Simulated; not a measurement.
# Dielectric response of GaP (110) films

Aim: the electronic and static ε of zincblende GaP (110) from films of several thicknesses in a field.

Calculated with an electronic-structure code; plane-wave DFT, PBE, built-in PAW, in the first sound run; inputs show where later runs differ.

**Measured values to reproduce.**

For GaP, zinc blende (literature value (Refs. 34, 36)), “Temperature dependence of the optical phonon reflection band in GaP” (2021, arxiv:2105.06662) quotes earlier work: static dielectric constant (static dielectric constant (paper prints symbol eps_inf but compares …) 11.147 [Literature value printed with the symbol eps_inf, but compared with the static constant …].

Report form: the programs' logs are mostly left out.

## Step 1: Set-up

The cell holds 10 atoms: 5 Ga and 5 P. Its edges and angles: a = 3.854 Å, b = 5.450 Å, c = 25.707 Å, α = 90.0°, β = 90.0°, γ = 90.0°. It derives from GaP (zincblende GaP). Vacuum lies along c.

## Step 2: Relaxing the film, 10 atoms, units 5

The structure is relaxed first, because levels and dipoles at a surface follow the positions of the outer atoms.

input.yaml

```yaml
crystal:
  lattice:
    - [3.85373196, 0.0, 0.0]
    - [0.0, 5.45, 0.0]
    - [0.0, 0.0, 25.7074639149]
  atoms:
    - { symbol: Ga, position: [0.5, 0.5, 0.3500928769] }
    - { symbol: P, position: [0.0, 0.75, 0.3500928769] }
    - { symbol: Ga, position: [0.0, 0.0, 0.4250464385] }
    - { symbol: P, position: [0.5, 0.25, 0.4250464385] }
    - { symbol: Ga, position: [0.5, 0.5, 0.5] }
    - { symbol: P, position: [0.0, 0.75, 0.5] }
    - { symbol: Ga, position: [0.0, 0.0, 0.5749535615] }
    - { symbol: P, position: [0.5, 0.25, 0.5749535615] }
    - { symbol: Ga, position: [0.5, 0.5, 0.6499071231] }
    - { symbol: P, position: [0.0, 0.75, 0.6499071231] }
kpoints:
  mp_grid: { grid: [8, 6, 1] }
hamiltonian:
  xc: pbe
scf:
  occupations: { method: fixed }
  convergence: { dr2_threshold: 1.0e-09 }
efield:
  axis: 3
  dipole_correction: true
  ramp_position: 0.97
  ramp_width: 0.06
relax:
  f_tol: 0.003
  max_steps: 100
output:
  write_potential: true
  write_density: true
  volumetric_format: npy
```

Command:

```console
dft run input.yaml --threads 4 --pin off --max-ram 8192MiB --backend cpu --events-out ev --progress --plain --runs-dir out
```

Elapsed: 83 s, on 4 threads of Arm Neoverse V2, shared host; peak memory 1.2 GiB; 5.4 min of CPU time.

Step by step:

```
step  energy less that of the first step (eV)  largest force component (eV/Å)
   1                                   0.0000                          1.5293
   2                                  -1.0365                          0.8485
   3                                  -1.3768                          0.3232
   4                                  -1.3835                          0.2941
   5                                  -1.4030                          0.0218
   6                                  -1.4032                          0.0017
```

The run keeps the 2 symmetry operations that it works with, so distortions that break them were not tested.

The atoms that moved most (Å):

```
atom     dx      dy      dz  length
 Ga1  0.000   0.274   0.347   0.442
 Ga9  0.000   0.274  -0.347   0.442
  P2  0.000   0.065  -0.276   0.284
 P10  0.000   0.065   0.276   0.284
 Ga7  0.000  -0.135   0.102   0.169
 Ga3  0.000  -0.135  -0.102   0.169
  P8  0.000  -0.115   0.026   0.118
  P4  0.000  -0.115  -0.026   0.118
```

This step gave:

```
gap on the k-mesh             : 0.9722 eV
dipole along the normal       : 1.66e-5 e·Å
ionisation energy, upper face : 5.257 eV
electron affinity, upper face : 4.285 eV
```

Running mean over 1.927 Å of the planar mean; the ramp of the sawtooth is left out. The electron's electrostatic potential energy less the highest filled level by z:

```
z (Å)  electron's electrostatic potential energy less the highest filled level (eV)
  3.0                                                                          5.26
  3.5                                                                          5.26
  4.0                                                                          5.26
  4.5                                                                          5.26
  5.0                                                                          5.26
  5.5                                                                          5.25
  6.0                                                                          5.23
  6.5                                                                          5.13
  7.0                                                                          4.75
  7.5                                                                          3.37
  8.0                                                                         0.835
  8.5                                                                         -1.45
  9.0                                                                         -2.79
  9.5                                                                         -3.35
 10.0                                                                         -3.75
 10.5                                                                         -4.16
 11.0                                                                         -3.85
 11.5                                                                         -3.44
 12.0                                                                         -3.30
 12.5                                                                         -3.37
 13.0                                                                         -3.42
 13.5                                                                         -3.31
 14.0                                                                         -3.35
 14.5                                                                         -3.65
 15.0                                                                         -4.13
 15.5                                                                         -3.96
 16.0                                                                         -3.50
 16.5                                                                         -3.08
 17.0                                                                         -2.11
 17.5                                                                        -0.226
 18.0                                                                          2.41
 18.5                                                                          4.34
 19.0                                                                          5.03
 19.5                                                                          5.20
 20.0                                                                          5.24
 20.5                                                                          5.25
 21.0                                                                          5.26
 21.5                                                                          5.26
 22.0                                                                          5.26
 22.5                                                                          5.26
```

The relaxation took 6 steps and lowered the energy by 1.4 eV; the largest force on the free atoms ends at 0.0017 eV/Å.

The gap is 0.97 eV, with the valence edge 5.26 eV and the conduction edge 4.28 eV under the upper vacuum level.

## Step 3: The relaxed film, single point, 10 atoms, units 5

The film was relaxed beforehand; a single point on the relaxed positions gives its levels and potential.

input.yaml, the sections that differ from step 2:

```yaml
crystal:
  lattice:
    - [3.85373196, 0.0, 0.0]
    - [0.0, 5.45, 0.0]
    - [0.0, 0.0, 25.7074639149]
  atoms:
    - { symbol: Ga, position: [0.5, 0.5501887195, 0.3635895272] }
    - { symbol: P, position: [0.0, 0.7619574092, 0.3393379448] }
    - { symbol: Ga, position: [0.0, -0.0247747276, 0.4210707259] }
    - { symbol: P, position: [0.5, 0.2289459089, 0.4240515638] }
    - { symbol: Ga, position: [0.5, 0.4808343757, 0.5000000005] }
    - { symbol: P, position: [0.0, 0.7365310939, 0.500000001] }
    - { symbol: Ga, position: [0.0, -0.0247747463, 0.5789292718] }
    - { symbol: P, position: [0.5, 0.2289458903, 0.5759484386] }
    - { symbol: Ga, position: [0.5, 0.5501886936, 0.6364104724] }
    - { symbol: P, position: [0.0, 0.7619573827, 0.660662054] }
output:
  eigenvalues: true
  write_potential: true
  write_density: true
  volumetric_format: npy
# kpoints, hamiltonian, scf, efield: as in step 2
# relax: removed
```

The job ended after 21 s (4 threads; peak memory 1.3 GiB; 80 s of CPU time).

Numbers from this step:

```yaml
dipole_along_the_normal: -2.77e-6 e·Å
```

Running mean over 1.927 Å of the planar mean; the ramp of the sawtooth is left out. Electron's electrostatic potential energy less the highest filled level against z:

```
z (Å)  electron's electrostatic potential energy less the highest filled level (eV)
    3                                                                          5.26
    4                                                                          5.26
    5                                                                          5.26
    6                                                                          5.23
    7                                                                          4.75
    8                                                                         0.835
    9                                                                         -2.79
   10                                                                         -3.75
   11                                                                         -3.85
   12                                                                         -3.30
   13                                                                         -3.42
   14                                                                         -3.35
   15                                                                         -4.13
   16                                                                         -3.50
   17                                                                         -2.11
   18                                                                          2.41
   19                                                                          5.03
   20                                                                          5.24
   21                                                                          5.26
   22                                                                          5.26
```

The gap is 0.97 eV, with the valence edge 5.26 eV and the conduction edge 4.28 eV under the upper vacuum level.

## Step 4: Single point, 10 atoms, units 5, field 0.05 V/Å

A sawtooth potential applies the field, turning back in the middle of the vacuum. With the dipole correction the typed value is the field outside the slab. The induced dipole is small, so the SCF threshold is tight.

Changes to input.yaml since step 3:

```diff
@@ -22,3 +22,3 @@
   occupations: { method: fixed }
-  convergence: { dr2_threshold: 1.0e-09 }
+  convergence: { dr2_threshold: 1.0e-10 }
 efield:
@@ -28,4 +28,4 @@
   ramp_width: 0.06
+  amplitude: 0.05
 output:
-  eigenvalues: true
   write_potential: true
```

The job ended after 22 s (4 threads; peak memory 1.3 GiB; 87 s of CPU time).

This step gave:

```yaml
gap_on_the_k_mesh: 0.9715 eV
dipole_along_the_normal: 0.05564 e·Å
```

The dipole is 0.0556 e·Å, and the gap on the mesh 0.972 eV.

## Step 5: Single point, 10 atoms, units 5, field -0.05 V/Å

Changes to input.yaml since step 4:

```diff
@@ -28,3 +28,3 @@
   ramp_width: 0.06
-  amplitude: 0.05
+  amplitude: -0.05
 output:
```

The job ended after 22 s (4 threads; peak memory 1.3 GiB).

The dipole is -0.0556 e·Å, and the gap on the mesh 0.972 eV.

## Step 6: Response with the atoms held, 10 atoms, units 5

This step: plane-wave DFT, PBE, built-in PAW; response to a field along the normal, atoms held.

The two fields give this film's response with the atoms held: the electronic part.

Numbers from this step:

```yaml
equivalent_conductor_thickness_p_eps_0ae: 9.588 Å
distance_between_the_outer_atoms: 8.260 Å
thickness: 9.634 Å
inner_field_over_outer_field: 0.08512
local_eps_in_the_middle: 11.75
```

Local field over the applied field, running mean. From the potentials at -0.05 and 0.05 V/Å; running mean over 1.927 Å, taken twice. The local field over applied field by z:

z (Å), local field over applied field and a bar:
```
        4      0.999 ##############################
        5      0.991 ##############################
        6      0.939 ############################
        7      0.751 ######################
        8      0.432 ###########
        9      0.169 ###
       10      0.080 
       11      0.084 
       12      0.086 
       13      0.084 
       14      0.087 
       15      0.080 
       16      0.090 
       17      0.228 #####
       18      0.530 ###############
       19      0.824 ########################
       20      0.964 #############################
       21      0.995 ##############################
```

Electrons, planar mean, per unit field. Induced electron density against z:

```
z (Å)  induced electron density (e/Å³ per V/Å)
  4.0                                   3.3e-6
  4.5                                   1.1e-5
  5.0                                   3.2e-5
  5.5                                   9.5e-5
  6.0                                   2.6e-4
  6.5                                   6.7e-4
  7.0                                  0.00154
  7.5                                  0.00276
  8.0                                  0.00284
  8.5                                  0.00122
  9.0                                   7.9e-4
  9.5                                   6.3e-4
 10.0                                  -4.9e-4
 10.5                                  -5.4e-4
 11.0                                  -1.0e-4
 11.5                                   6.1e-4
 12.0                                  -9.1e-5
 12.5                                  -4.3e-4
 13.0                                   1.6e-4
 13.5                                   4.3e-4
 14.0                                  -4.7e-4
 14.5                                  -2.9e-4
 15.0                                   2.9e-4
 15.5                                   7.0e-4
 16.0                                  -1.5e-4
 16.5                                  -9.1e-4
 17.0                                  -8.1e-4
 17.5                                 -0.00219
 18.0                                 -0.00307
 18.5                                 -0.00205
 19.0                                  -9.6e-4
 19.5                                  -3.9e-4
 20.0                                  -1.5e-4
 20.5                                  -5.1e-5
 21.0                                  -1.7e-5
 21.5                                  -5.4e-6
```

By hand: between -0.05 and 0.05 V/Å the dipole changes by 0.1113 e·Å, a slope of 1.113 e·Å²/V. A perfect conductor of thickness t has p = ε₀AEt, so t = 180.95 × 1.113 / 21.003 = 9.59 Å (e/ε₀ = 180.95 V·Å, A in Å²).

The induced dipole is that of a conductor 9.59 Å thick.

## Step 7: Field on, atoms free, 10 atoms, field 0.05 V/Å

This step: plane-wave DFT, PBE, built-in PAW.

Now the atoms may follow the field. A weak field makes forces of meV/Å to tens of meV/Å, so the force tolerance is set well below the usual one.

Changes to input.yaml since step 5:

```diff
@@ -28,3 +28,6 @@
   ramp_width: 0.06
-  amplitude: -0.05
+  amplitude: 0.05
+relax:
+  f_tol: 0.0006
+  max_steps: 70
 output:
```

The job ended after 42 s (4 threads; peak memory 1.2 GiB; 2.7 min of CPU time).

No atom moved by 0.005 Å in the relaxation.

This step gave:

| Property | Result |
| --- | --- |
| gap on the k-mesh | 0.9712 eV |
| dipole along the normal | 0.05657 e·Å |

The relaxation took 3 steps and lowered the energy by 2.4e-5 eV; the largest force on the free atoms ends at 3.3e-4 eV/Å.

The dipole is 0.0566 e·Å, and the gap on the mesh 0.971 eV.

## Step 8: Field on, atoms free, 10 atoms, field -0.05 V/Å

The opposite sign, again from the field-free geometry; the difference of the two cancels what relaxes without a field.

Changes to input.yaml since step 7:

```diff
@@ -28,3 +28,3 @@
   ramp_width: 0.06
-  amplitude: 0.05
+  amplitude: -0.05
 relax:
```

The job ended after 41 s (4 threads; peak memory 1.2 GiB; 2.7 min of CPU time).

Hardly anything moved in the relaxation; the energy changed by under 0.2 meV an atom.

The relaxation took 3 steps and lowered the energy by 2.4e-5 eV; the largest force on the free atoms ends at 3.3e-4 eV/Å.

The dipole is -0.0566 e·Å, and the gap on the mesh 0.971 eV.

## Step 9: Response with the atoms relaxed, 10 atoms, units 5

This step: plane-wave DFT, PBE, built-in PAW; response to a field along the normal, atoms relaxed.

The two relaxed runs give the static response.

This step gave:

- equivalent conductor thickness p/(ε₀AE): 9.748 Å
- distance between the outer atoms: 8.261 Å
- inner field over outer field: 0.08518
- local ε in the middle: 11.74

Local field over the applied field, running mean. From the potentials at -0.05 and 0.05 V/Å; running mean over 1.927 Å, taken twice. Local field over applied field against z:

```
z (Å)  local field over applied field
  4.0                           0.999
  4.5                           0.997
  5.0                           0.991
  5.5                           0.974
  6.0                           0.934
  6.5                           0.853
  7.0                           0.742
  7.5                           0.602
  8.0                           0.443
  8.5                           0.298
  9.0                           0.166
  9.5                          0.0744
 10.0                          0.0411
 10.5                          0.0370
 11.0                          0.0500
 11.5                          0.0725
 12.0                          0.0779
 12.5                          0.0880
 13.0                          0.0930
 13.5                          0.0799
 14.0                          0.0772
 14.5                          0.0600
 15.0                          0.0399
 15.5                          0.0377
 16.0                          0.0544
 16.5                           0.121
 17.0                           0.240
 17.5                           0.381
 18.0                           0.537
 18.5                           0.687
 19.0                           0.811
 19.5                           0.905
 20.0                           0.961
 20.5                           0.985
 21.0                           0.995
 21.5                           0.998
```

The induced dipole is that of a conductor 9.75 Å thick.

(Continued in part 2 of 3.)

[Logs are printed without paths, hosts, clocks, repeated set-up lines and the standing remarks that a program may print on its own settings, such as how far it seeks lower states.]

[Hosts, paths, dates, database ids (printed as entryN), source tags and the programs' standing remarks are cut or masked in the printed files.]

[Maps of the electrostatic potential energy from the program leave out the sawtooth potential of an applied field or a dipole correction, so their vacuum need not be flat; planar profiles and work functions include it.]
